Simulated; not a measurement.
## Angle-resolved view of monolayer ZnBr2

How far below the vacuum do the levels of monolayer ZnBr2 lie, and where along the normal do they sit?

Calculated with an electronic-structure code; DFT, r2SCAN, plane-wave PAW, default files, scalar-relativistic.

## (1) The structure

The structure is monoclinic, space group C2/m (No. 12). Conventional cell: a = 6.321 Å, b = 4.281 Å, c = 7.066 Å, α = 90.00°, β = 100.11°, γ = 90.00°. Nearest to Br lie 3 Zn at 2.42 to 2.86 Å. Nearest to Zn lie 6 Br at 2.42 to 2.86 Å. Farther neighbours and most contacts between anions are not listed.

## (2) The crystal that the slab is cut from

The crystal itself, as given and without relaxation, is the reference for what the surface changes.

input.yaml reads:

```yaml
crystal:
  lattice:
    - [3.1604698777, -2.14053195, 0.0]
    - [3.1604698777, 2.14053195, 0.0]
    - [-1.2406701804, 0.0, 6.9558432287]
  atoms:
    - { symbol: Br, position: [0.733387, 0.733387, 0.208397] }
    - { symbol: Br, position: [0.266613, 0.266613, 0.791603] }
    - { symbol: Zn, position: [0.0, 0.0, 0.0] }
kpoints:
  mp_grid: { grid: [8, 8, 4] }
scf:
  occupations: { method: fermi_dirac, width: 0.02 }
  n_extra_bands: 12
hamiltonian:
  xc: r2scan
  pseudopotentials: { kind: paw }
output:
  forces: true
  stress: true
  efg: { contact_densities: true }
  dos:
    projected: true
    de: 0.05
    e_range: [-30, 12]
    nscf_kmesh: { grid: [12, 12, 6] }
```

The run is started by

```sh
dft run input.yaml --threads 2 --pin off --max-ram 4096MiB --backend cpu --events-out ev --progress --plain --runs-dir out
```

Numbers of over 12 decimals in the logs are rounded to 6 here.

Output:

```text
scf.n_extra_bands = 12 over 13 filled bands (N_el = 26.0): the run solves 25 bands
Engine: dft, aarch64-unknown-linux-gnu
Pseudopotentials: kind: paw
Pseudopotential: Br, paw, valence charge 7, recommended cutoff 500 eV (meta_gga), Br.paw
Pseudopotential: Zn, paw, valence charge 12, recommended cutoff 500 eV (meta_gga), Zn.paw
Functional definition: r2SCAN
  parameter k0 = 0.174
  parameter k1 = 0.065
  parameter a1 = 4.9479
  exchange = r2scan_x(k0 = k0, k1 = k1, a1 = a1)
  correlation = r2scan_c
Crystal: 3 atoms, lattice volume = 94.114 Å³
Basis set: ecut = 500 eV, 2379 PW (Γ), exchange–correlation on 120×120×216 points (64 copies of the dense FFT grid, shifted against one another)
Bands: 25, of which v1, the nominal top of the filled ones, is band 13 counted from 1 (12 counted from 0)
Symmetry: 4 space group operations
Space group: C2/m (ITA 12), of the structure as read, at distance tolerance 4.5e-5 Å
k-points: 78 of 256
Non-local potential: Br, projectors of the file, l = 0: 2, l = 1: 2, l = 2: 2
Non-local potential: Zn, projectors of the file, l = 0: 2, l = 1: 2, l = 2: 3, l = 3: 1
PAW form: soft (Blöchl's): semilocal exchange-correlation on the pseudo side does not see the compensation charge
PAW frozen core: Br, regenerated for the run's functional (the file was generated under x = pbe(κ = 0.804, μ = 0.219515), c = pbe(β = 0.066725))
PAW frozen core: Zn, regenerated for the run's functional (the file was generated under x = pbe(κ = 0.804, μ = 0.219515), c = pbe(β = 0.066725))
PAW one-centre angular grid: Br, 302 points (default); XC on 160 Gauss nodes
PAW one-centre angular grid: Zn, 590 points (default); XC on 261 of its mesh's 2673 points in the sphere
Initial density: superposition of atomic densities (neutral atoms: chi_scale 0, normalization atom), corrected by the library's trained network
Initial wavefunctions: pseudopotential atomic-orbital guess
Functional: x = r2scan, c = r2scan; τ floored in thin density (d = 2e-4 eV/Å³)
SCF iter   1: F=—  HF=-8914.188951 eV  |F-HF|=—  |Δ(HF+E_count)|=         —  Δρ=9.64e-3  dr2=4.74e-2  dr2_τ=6.52e-3  ethr=1.77e-3  ⟨swp⟩=6.2  Hψ=10347  notcnv=0  defer=124
preconditioner: auto → Resta (q_TF=auto, 2.202 Å⁻¹)  ε∞=2.5  [insulator: Δε(μ)=3.787 eV  Ē_g=15.980 eV  σ=0.020 eV  W_gap=1.00  n_scr=20 (ndim 8)  ℏωp=19.5 eV  f_vac=0.188  D(μ)=0.00/eV (n_scr^D=0)  ε∞_Penn≈2.5]
SCF iter   2: F=—  HF=-8914.187516 eV  |F-HF|=—  |Δ(HF+E_count)|=   1.43e-3  Δρ=1.66e-3  dr2=4.19e-3  dr2_τ=2.25e-4  ethr=1.82e-4  ⟨swp⟩=2.0  Hψ=3947  notcnv=0  defer=421
SCF iter   3: F=—  HF=-8914.186772 eV  |F-HF|=—  |Δ(HF+E_count)|=   7.44e-4  Δρ=2.07e-3  dr2=2.08e-3  dr2_τ=1.75e-5  ethr=1.61e-5  ⟨swp⟩=2.0  Hψ=2902  notcnv=0  defer=421
SCF iter   4: F=—  HF=-8914.186578 eV  |F-HF|=—  |Δ(HF+E_count)|=   1.93e-4  Δρ=2.05e-4  dr2=3.36e-5  dr2_τ=2.47e-6  ethr=8.01e-6  ⟨swp⟩=2.0  Hψ=2876  notcnv=0  defer=421
SCF iter   5: F=—  HF=-8914.186586 eV  |F-HF|=—  |Δ(HF+E_count)|=   7.32e-6  Δρ=6.27e-5  dr2=2.67e-6  dr2_τ=1.07e-7  ethr=1.29e-7  ⟨swp⟩=2.8  Hψ=2816  notcnv=0  defer=421
SCF iter   6: F=—  HF=-8914.186589 eV  |F-HF|=—  |Δ(HF+E_count)|=   3.30e-6  Δρ=8.99e-6  dr2=1.63e-7  dr2_τ=3.24e-9  ethr=1.03e-8  ⟨swp⟩=2.0  Hψ=2387  notcnv=0  defer=421
SCF iter   7: F=-8914.186589 eV  HF=-8914.186589 eV  |F-HF|=6.78e-9  |Δ(HF+E_count)|=   9.89e-9  Δρ=2.31e-6  dr2=7.93e-9  dr2_τ=2.23e-10  ethr=3.85e-10  ⟨swp⟩=11.2  Hψ=11063  notcnv=0
SCF 1 converged in 7 iterations: F = -8914.186589 eV  dr2 = 7.93e-9
  greatest PAW one-centre occupation: 0.989 electrons in one spin orbital (limit 2), on the Zn atom at site 2 (counted from 0), in its partial waves of l = 2
NSCF: frozen V_eff on 242 k-points
SCF converged after 7 iterations
Free energy (F): -8914.186589 eV
Harris-Foulkes:  -8914.186589 eV  (|F-HF|=6.78e-9)
Internal energy: -8914.186589 eV  (E = F + TS)
E sigma→0 (E₀):  -8914.186589 eV
Fermi energy:    2.959761 eV
--- Per-component energies (eV) ---
  E_band       = -101.516370
  E_kinetic    = 396.167116
  E_local      = -3187.029765  (includes V_loc(G=0)·N_el)
  E_nonlocal   = 762.062314
  E_hartree    = 1315.702803
  E_xc         = -622.879369
  E_vxc        = -278.943347  (∫ρ·V_xc dr)
  E_paw        = -6394.994324  (= ΣΔE_a)
  E_vpaw       = -439.381536  (= ΣTr[D̂ρ^β])
  E_aug_tail   = -0.000054  (compensation charges beyond the density's cutoff)
  E_vtau       = 14.203816  (kinetic-family band-sum trace: ∫τ·v_τ [+ j·A + Jᵃ·Aᵃ] dr)
  E_ewald      = -1182.716305
  E_core_change = -0.499006  (= ΣΔE_core)
  E_smearing   = -0.000000  (= −TS)
  E_closure    = -0.000000  (closes the sum)
  Σ components = -8914.186589   (vs F -8914.186589, Δ=0.00e0)
--- Forces (eV/Å), atoms counted from 1 ---
  atom   1  Br     0.04352707    -0.00000000    -0.07614288
  atom   2  Br    -0.04352707     0.00000000     0.07614288
  atom   3  Zn     0.00000000     0.00000000    -0.00000000
  max |Σ_I F_I| component: 6.94e-18 eV/Å
--- Stress (GPa, compression-positive) ---
       -1.299421       0.000000       0.204641
        0.000000      -2.656280       0.000000
        0.204641       0.000000      -0.701940
  P = ⅓ Tr σ = -1.5525 GPa (-15.525 kbar)
--- PAW observables at the nuclei: V_zz in 10²¹ V/m², potentials from the cell's mean, atoms counted from 1 ---
  atom   1  Br V_zz =   +18.277233   η = 0.4986   by run symmetry: allowed
            electrostatic potential = -4904.648777 V   contact ρ = 293002.147717 e/Å³
  atom   2  Br V_zz =   +18.277233   η = 0.4986   by run symmetry: allowed
            electrostatic potential = -4904.648777 V   contact ρ = 293002.147717 e/Å³
  atom   3  Zn V_zz =    -8.688177   η = 0.1507   by run symmetry: allowed
            electrostatic potential = -3938.604876 V   contact ρ = 166439.472975 e/Å³
--- Band table (eV; the first three rows and the last of 78) ---
  k-point 0: bands = [... 9 lower, 0.5821, 0.7891, 0.9486, 0.9662, 4.8247, 6.8451, 8.2823, 10.1228, ... 8 higher]
  k-point 1: bands = [... 9 lower, 0.5969, 0.7714, 0.8178, 0.9733, 5.1343, 6.8648, 8.2995, 9.7815, ... 8 higher]
  k-point 2: bands = [... 9 lower, 0.6154, 0.7292, 0.7500, 0.9766, 5.4555, 6.8760, 8.3171, 9.4847, ... 8 higher]
  k-point 77: bands = [... 9 lower, -0.9485, -0.3491, 0.3932, 0.6060, 5.0853, 7.6863, 9.7144, 9.7752, ... 8 higher]
```

The job ended after 31 s (2 threads of Arm Neoverse V2, shared host; peak memory 0.71 GiB).

The column dr2 measures how far the density is from self-consistency, as an energy; F and HF (Harris–Foulkes) agree once it is small.

Numbers from this step:

- free energy: -8914.1866 eV
- Fermi energy: 2.960 eV
- symmetry operations: 4
- pressure: -1.553 GPa
- gap on the k-mesh: 3.767 eV
- zero of energy: valence-band maximum
- share of occupied states in no projected shell: 0.0071 of the occupied states in the window

Simulated valence spectra by photon energy, shown to 13 eV, since a deeper line would dwarf them at some energies; the 100 % can be that line's tail at the edge; this run's widths, added to any smearing of the DOS itself: Gaussian 0.45 eV, Lorentzian 0.1 eV. Table of intensity by binding energy, zero at the valence-band maximum; values in % of the maximum within 13 eV:

```tsv
binding energy (eV)	40.8 eV	60 eV	1486.7 eV	5950 eV
-1.0	0.136	0.0593	0.326	0.986
-0.5	0.367	0.136	0.936	2.90
0.0	5.08	1.65	13.5	42.4
0.5	11.3	3.48	30.4	96.3
1.0	5.40	1.58	14.8	47.2
1.5	4.95	1.41	13.6	43.8
2.0	5.03	1.46	13.8	44.5
2.5	4.21	1.31	11.4	36.5
3.0	2.94	1.14	7.99	27.5
3.5	4.36	2.22	11.3	40.7
4.0	1.89	1.20	4.08	13.1
4.5	1.31	1.25	1.51	1.92
5.0	12.5	12.5	12.5	8.40
5.5	98.5	98.4	98.5	66.8
6.0	17.4	17.3	17.8	13.9
6.5	1.37	1.36	1.43	1.21
7.0	0.532	0.522	0.568	0.568
7.5	0.291	0.283	0.323	0.386
8.0	0.186	0.179	0.216	0.310
8.5	0.130	0.124	0.160	0.278
9.0	0.0964	0.0920	0.128	0.272
9.5	0.0751	0.0714	0.110	0.286
10.0	0.0607	0.0577	0.101	0.322
10.5	0.0510	0.0485	0.100	0.389
11.0	0.0445	0.0427	0.109	0.507
11.5	0.0411	0.0400	0.135	0.726
12.0	0.0419	0.0421	0.195	1.18
12.5	0.0528	0.0559	0.366	2.42
```

Recipe: projected DOS times atomic cross section and asymmetry factor (unpolarised light, 54.7° from the beam), occupied states only, Fermi edge at 77 K, a Lorentzian width of 0.1 eV growing by 0 eV per eV of binding energy, and a resolution of 0.45 eV. Curves are cut 10 eV under the photon energy, above any shell that the free atom's threshold puts out of reach, or at the lower edge of the window: 15.8 eV at 40.8 eV, 15.8 eV at 60 eV, 15.8 eV at 1486.7 eV and 15.8 eV at 5950 eV. Matrix elements of the solid and inelastic losses aren't modelled, nor non-dipole terms, which matter above 3 keV.

How the area divides among the shells (%):

```tsv
shell	40.8 eV	60 eV	1486.7 eV	5950 eV
Br 4s	2.4	3.5	18.9	46.9
Br 4p	22.5	6.1	37.5	42.2
Zn 4s	0.3	0.3	1.1	2.5
Zn 3d	74.8	90.1	42.4	8.4
```

Cross sections used, in Mb an electron:

```tsv
shell	40.8 eV	60 eV	1486.7 eV	5950 eV
Br 4s	0.062	0.093	0.0013	7.8e-5
Br 4p	0.20	0.057	8.7e-4	2.4e-5
Zn 4s	0.047	0.040	4.0e-4	2.2e-5
Zn 3d	0.76	0.93	0.0011	5.4e-6
```

## (3) Relaxing the atoms

System of this step: ZnBr2. The cell holds 3 atoms: 2 Br and 1 Zn. Its edges and angles: a = 3.817 Å, b = 3.817 Å, c = 17.899 Å, α = 90.0°, β = 90.0°, γ = 68.2°. It derives from ZnBr2. How the cell was made: sheets cut from a layered crystal; 1 sheet. Regions: L1, 1 atom (1 Br); L2, 1 atom (1 Zn); L3, 1 atom (1 Br). Vacuum lies along c.

The cut or typed positions aren't at rest, and spectra shift with geometry, so the relaxation comes first. A dispersion term is on.

input.yaml reads:

```yaml
crystal:
  lattice:
    - [3.817125473, 0.0, 0.0]
    - [1.416430468, 3.544597524, 0.0]
    - [0.0, 0.0, 17.8991537227]
  atoms:
    - { symbol: Br, position: [0.496203578, 0.496203578, 0.580985776] }
    - { symbol: Zn, position: [0.803720613, 0.803720613, 0.5] }
    - { symbol: Br, position: [0.111237648, 0.111237648, 0.419014224] }
kpoints:
  mp_grid: { grid: [6, 6, 1] }
scf:
  occupations: { method: fermi_dirac, width: 0.02 }
  n_extra_bands: 8
hamiltonian:
  xc: r2scan
  pseudopotentials: { kind: paw }
  dispersion: d3bj
output:
  forces: true
  write_potential: true
  volumetric_format: []
relax:
  f_tol: 0.03
  max_steps: 45
  cell: { fix: [c, alpha, beta] }
```

Output:

```text
Warning: the engine holds no damping parameters fitted to this dispersion correction and functional, so the run takes those fitted to r2scan beside the three-body term, which d3bj leaves out (hamiltonian.dispersion, under Limitations)
[...]
Crystal: 3 atoms, lattice volume = 242.179 Å³
Basis set: ecut = 500 eV, 6093 PW (Γ), exchange–correlation on 120×120×540 points (64 copies of the dense FFT grid, shifted against one another)
Bands: 21, of which v1, the nominal top of the filled ones, is band 13 counted from 1 (12 counted from 0)
Symmetry: 4 space group operations
[...]
k-points: 13 of 36
[...]
SCF iter   1: F=—  HF=-8914.386282 eV  |F-HF|=—  |Δ(HF+E_count)|=         —  Δρ=5.99e-3  dr2=4.82e-2  dr2_τ=6.82e-3  ethr=1.77e-3  ⟨swp⟩=8.5  Hψ=1912  notcnv=0  defer=1
[...]
SCF iter   7: F=-8914.385449 eV  HF=-8914.385449 eV  |F-HF|=5.15e-9  |Δ(HF+E_count)|=   6.54e-7  Δρ=2.84e-6  dr2=2.46e-8  dr2_τ=1.64e-9  ethr=3.85e-10  ⟨swp⟩=11.5  Hψ=1968  notcnv=0
SCF 1 converged in 7 iterations: F = -8914.385449 eV  dr2 = 2.46e-8
[...]
relax step   1: F+E_penalty+E_count = -8914.38544860 eV  Δ(F+E_penalty+E_count) = +0.000e0 eV  max|allowed force component| = 1.169e-1 eV/Å  Δτ_max = 0.0000 Å  P = -0.685 GPa  Ω = 242.179 Å³  fix = [c, alpha, beta]  reactions: c -0.228 GPa; alpha -0.053, beta -0.053 GPa/rad  (7 SCF iters, dr2 threshold 1.00e-7 eV, accepted)
Crystal: 3 atoms, lattice volume = 230.710 Å³
Basis set: ecut = 500 eV, 5877 PW (Γ), exchange–correlation on 120×120×540 points (64 copies of the dense FFT grid, shifted against one another)
[...]
iter 1 solved again at ethr=1.40e-5 eV; its pass at ethr=3.10e-3 eV (dr2=3.63e-3 eV) is discarded
[...]
SCF iter   7: F=-8914.443056 eV  HF=-8914.443056 eV  |F-HF|=2.96e-10  |Δ(HF+E_count)|=   7.78e-8  Δρ=2.06e-6  dr2=1.50e-8  dr2_τ=2.43e-10  ethr=1.15e-9  ⟨swp⟩=11.0  Hψ=1929  notcnv=0
SCF 2 converged in 7 iterations: F = -8914.443056 eV  dr2 = 1.50e-8
relax step   2: F+E_penalty+E_count = -8914.44305646 eV  Δ(F+E_penalty+E_count) = -5.761e-2 eV  max|allowed force component| = 9.300e-2 eV/Å  Δτ_max = 0.0068 Å  P = -0.128 GPa  Ω = 230.710 Å³  energy of the carried Pulay correction = +7.863e-4 eV  fix = [c, alpha, beta]  reactions: c +0.185 GPa; alpha +0.123, beta +0.123 GPa/rad  (7 SCF iters, dr2 threshold 3.00e-7 eV, accepted)
Crystal: 3 atoms, lattice volume = 217.097 Å³
Basis set: ecut = 500 eV, 5553 PW (Γ), exchange–correlation on 120×120×540 points (64 copies of the dense FFT grid, shifted against one another)
[...]
SCF iter   7: F=-8914.481569 eV  HF=-8914.481569 eV  |F-HF|=4.13e-10  |Δ(HF+E_count)|=   3.24e-8  Δρ=6.21e-6  dr2=5.66e-8  dr2_τ=3.45e-9  ethr=1.15e-9  ⟨swp⟩=13.4  Hψ=2267  notcnv=0
SCF 3 converged in 7 iterations: F = -8914.481569 eV  dr2 = 5.66e-8
  Residual-converged pass: ⟨swp⟩=1.0  Hψ=325  notcnv=0  max |occ|·‖R‖ = 7.0e-9 eV (tolerance 1.0e-8 eV)  dr2=5.66e-8  dr2_τ=3.45e-9  dr2_onsite=8.36e-9  max |Δocc| = 0.0e0
relax step   3: F+E_penalty+E_count = -8914.48156945 eV  Δ(F+E_penalty+E_count) = -3.851e-2 eV  max|allowed force component| = 1.093e-1 eV/Å  Δτ_max = 0.0629 Å  P = +0.034 GPa  Ω = 217.097 Å³  energy of the carried Pulay correction = +1.771e-3 eV  fix = [c, alpha, beta]  reactions: c -0.244 GPa; alpha +0.174, beta +0.174 GPa/rad  (7 SCF iters, dr2 threshold 3.00e-7 eV, accepted)
[...]
relax step   4: F+E_penalty+E_count = -8914.53519172 eV  Δ(F+E_penalty+E_count) = -5.362e-2 eV  max|allowed force component| = 1.045e-2 eV/Å  Δτ_max = 0.1439 Å  P = +0.005 GPa  Ω = 216.417 Å³  energy of the carried Pulay correction = +1.821e-3 eV  fix = [c, alpha, beta]  reactions: c +0.017 GPa; alpha +0.016, beta +0.016 GPa/rad  (7 SCF iters, dr2 threshold 3.00e-7 eV, accepted)
[...]
relax step   5: F+E_penalty+E_count = -8914.53516947 eV  Δ(F+E_penalty+E_count) = +2.224e-5 eV  max|allowed force component| = 1.184e-2 eV/Å  Δτ_max = 0.0134 Å  P = +0.002 GPa  Ω = 216.430 Å³  energy of the carried Pulay correction = +1.820e-3 eV  fix = [c, alpha, beta]  reactions: c +0.013 GPa; alpha -0.018, beta -0.018 GPa/rad  (9 SCF iters, accepted)
[...]
SCF iter   1: F=—  HF=-8914.533794 eV  |F-HF|=—  |Δ(HF+E_count)|=         —  Δρ=8.29e-5  dr2=1.38e-6  dr2_τ=5.62e-6  ethr=7.50e-6  ⟨swp⟩=3.0  Hψ=2547  notcnv=0
eigensolver tolerance schedule: the retry pair's looser diagonalisation over-reported the residual by 1407.77 of it (diagonalisation noise at an unbounded share of the residual, at the tolerance the schedule requests for it); recorded, not acted on — ethr = c·dr2/N_el stays at c = 1.0e-1
[...]
SCF iter   2: F=—  HF=-8914.534035 eV  |F-HF|=—  |Δ(HF+E_count)|=   2.41e-4  Δρ=4.56e-5  dr2=6.99e-7  dr2_τ=1.43e-6  ethr=5.32e-9  ⟨swp⟩=3.5  Hψ=838  notcnv=0
[...]
SCF iter  10: F=-8914.534185 eV  HF=-8914.534185 eV  |F-HF|=7.28e-12  |Δ(HF+E_count)|=  7.28e-11  Δρ=2.01e-9  dr2=4.41e-14  dr2_τ=3.72e-16  ethr=1.00e-12  ⟨swp⟩=5.4  Hψ=1170  notcnv=0
SCF 6 converged in 10 iterations: F = -8914.534185 eV  dr2 = 4.41e-14
relax step   6: F+E_penalty+E_count = -8914.53418505 eV  Δ(F+E_penalty+E_count) = +9.844e-4 eV  max|allowed force component| = 1.183e-2 eV/Å  Δτ_max = 0.0000 Å  P = -0.002 GPa  Ω = 216.430 Å³  fix = [c, alpha, beta]  reactions: c +0.011 GPa; alpha -0.018, beta -0.018 GPa/rad  stress off target by 4.49e-2 GPa on what of the cell is left free  SCF on the basis re-selected at this cell (its energy is not comparable with the rows above)  (10 SCF iters)
basis re-selected at this cell: Δ(F+E_penalty+E_count) = +9.844e-4 eV, ΔP = -0.004 GPa vs the last step (what re-selecting the basis moved, of the pressure what is left beyond the Pulay correction that the steps carried, after the strain that the cell walked since its last selection, with what the two solves' SCF thresholds leave and, on support functions, any second-order correction that the steps lacked; it is no m [...]
WARN: The output density's exchange-correlation potential varies sharply where the density is thin. Do not read a vacuum level from v_tot or v_xc, or from such a field of the output density. On a cell that repeats whose density bears no net charge and no dipole along the vacuum's axis use v_es (v_loc + v_h of the components); under efield.dipole_correction with no amplitude use v_es + v_field, which holds any externa [...]
SCF converged after 10 iterations
an eigenvalue changed by more than its tolerance at an iteration that met the thresholds in force, so the SCF went on 2 times, its first undamped step at iteration 9: the last check found none over its tolerance
Free energy (F): -8914.534185 eV
[...]
Internal energy: -8914.534185 eV  (E = F + TS)
E sigma→0 (E₀):  -8914.534185 eV
Fermi energy:    -1.617621 eV
[...]
--- Forces (eV/Å), atoms counted from 1 ---
  atom   1  Br     0.01182636     0.00800979     0.00689476
  atom   2  Zn     0.00000000     0.00000000     0.00000000
  atom   3  Br    -0.01182636    -0.00800979    -0.00689476
  max |Σ_I F_I| component: 0.00e0 eV/Å
--- Stress (GPa, compression-positive) ---
        0.006063       0.034488       0.025839
        0.034488      -0.021500       0.017500
        0.025839       0.017500       0.010735
  P = ⅓ Tr σ = -0.0016 GPa (-0.016 kbar)
--- Band table (eV; the first three rows and the last of 13) ---
  k-point 0: bands = [... 9 lower, -3.9919, -3.9550, -3.6914, -3.6835, 0.7203, 2.6355, 3.6808, 3.8812, ... 4 higher]
  k-point 1: bands = [... 9 lower, -4.4409, -4.4080, -4.3818, -3.6673, 1.3894, 3.3748, 3.9742, 4.1917, ... 4 higher]
  k-point 2: bands = [... 9 lower, -5.3268, -4.9880, -4.1928, -3.7915, 0.9256, 3.4950, 4.6995, 5.1303, ... 4 higher]
  k-point 12: bands = [... 9 lower, -5.3538, -5.2843, -4.1520, -3.8843, 0.4070, 3.3971, 4.8145, 5.0318, ... 4 higher]
--- Relaxed structure (5 steps of the walk, 5 accepted, 1 SCFs on fresh bases) ---
  F+E_penalty+E_count = -8914.53418505 eV   max|allowed force component| = 1.183e-2 eV/Å   (the final SCF, on the basis selected at the relaxed cell)
  cell:  # Å, volume = 216.4297 Å³
    - [3.724109, 0.261789, 0]
    - [1.625013, 3.361079, 0]
    - [0, 0, 17.8991537227]
  atoms:
    - { symbol: Br, position: [0.469286, 0.469286, 0.582448] }
    - { symbol: Zn, position: [0.803721, 0.803721, 0.500000] }
    - { symbol: Br, position: [0.138155, 0.138155, 0.417552] }
```

Run time: 44 s. Hardware: 2 threads; peak memory 1 GiB; 87 s of CPU time.

Step by step:

```tsv
step	energy less that of the first step (eV)	largest force component (eV/Å)	pressure (GPa)	volume (Å³)
1	0.0000	0.1169	-0.68	242.18
2	-0.0576	0.0930	-0.13	230.71
3	-0.0961	0.1093	0.03	217.10
4	-0.1497	0.0105	0.01	216.42
5	-0.1497	0.0118	0.00	216.43
6*	-0.1487	0.0118	0.00	216.43
```

Relaxation steps marked * repeat the geometry before them on a plane-wave basis chosen anew for their cell, so energy and pressure can jump there.

The run keeps the 4 symmetry operations that it works with, so distortions that break them were not tested.

```tsv
cell as run	before	after	change
a (Å)	3.817	3.733	-2.2 %
b (Å)	3.817	3.733	-2.2 %
γ (°)	68.22	60.18	-11.8 %
```

The atoms that moved most (Å, along periodic axes as changes of fractional coordinates times the final cell, across vacuum about the mean position):

```tsv
atom	dx	dy	dz	length
Br3	0.144	0.098	-0.026	0.176
Br1	-0.144	-0.098	0.026	0.176
```

Final coordinates:

```xyz
3
Lattice="3.7241 0.2618 0.0000 1.6250 3.3611 0.0000 0.0000 0.0000 17.8992" Properties=species:S:1:pos:R:3
Br    2.5103    1.7002   10.4253
Zn    4.2992    2.9118    8.9496
Br    0.7390    0.5005    7.4738
```

Numbers from this step:

```
free energy                                                         : -8914.5342 eV
Fermi energy                                                        : -1.618 eV
pressure                                                            : -0.001567 GPa
gap on the k-mesh                                                   : 4.074 eV
ionisation potential, upper face                                    : 7.366 eV
upper vacuum level less the lowest empty level (Kohn–Sham affinity) : 3.291 eV
ionisation potential, lower face                                    : 7.366 eV
```

The relaxation ends with a largest force component of 0.012 eV/Å.

(Part 1 of 3 ends here.)

[Logs are printed without paths, hosts, clocks, repeated set-up lines and the standing remarks that a program may print on its own settings, such as how far it seeks lower states.]

[Hosts, paths, dates, database ids (printed as entryN), source tags and the programs' standing remarks are cut or masked in the printed files.]

[Maps of the electrostatic potential energy from the program leave out the sawtooth potential of an applied field or a dipole correction, so their vacuum need not be flat; work functions include it.]
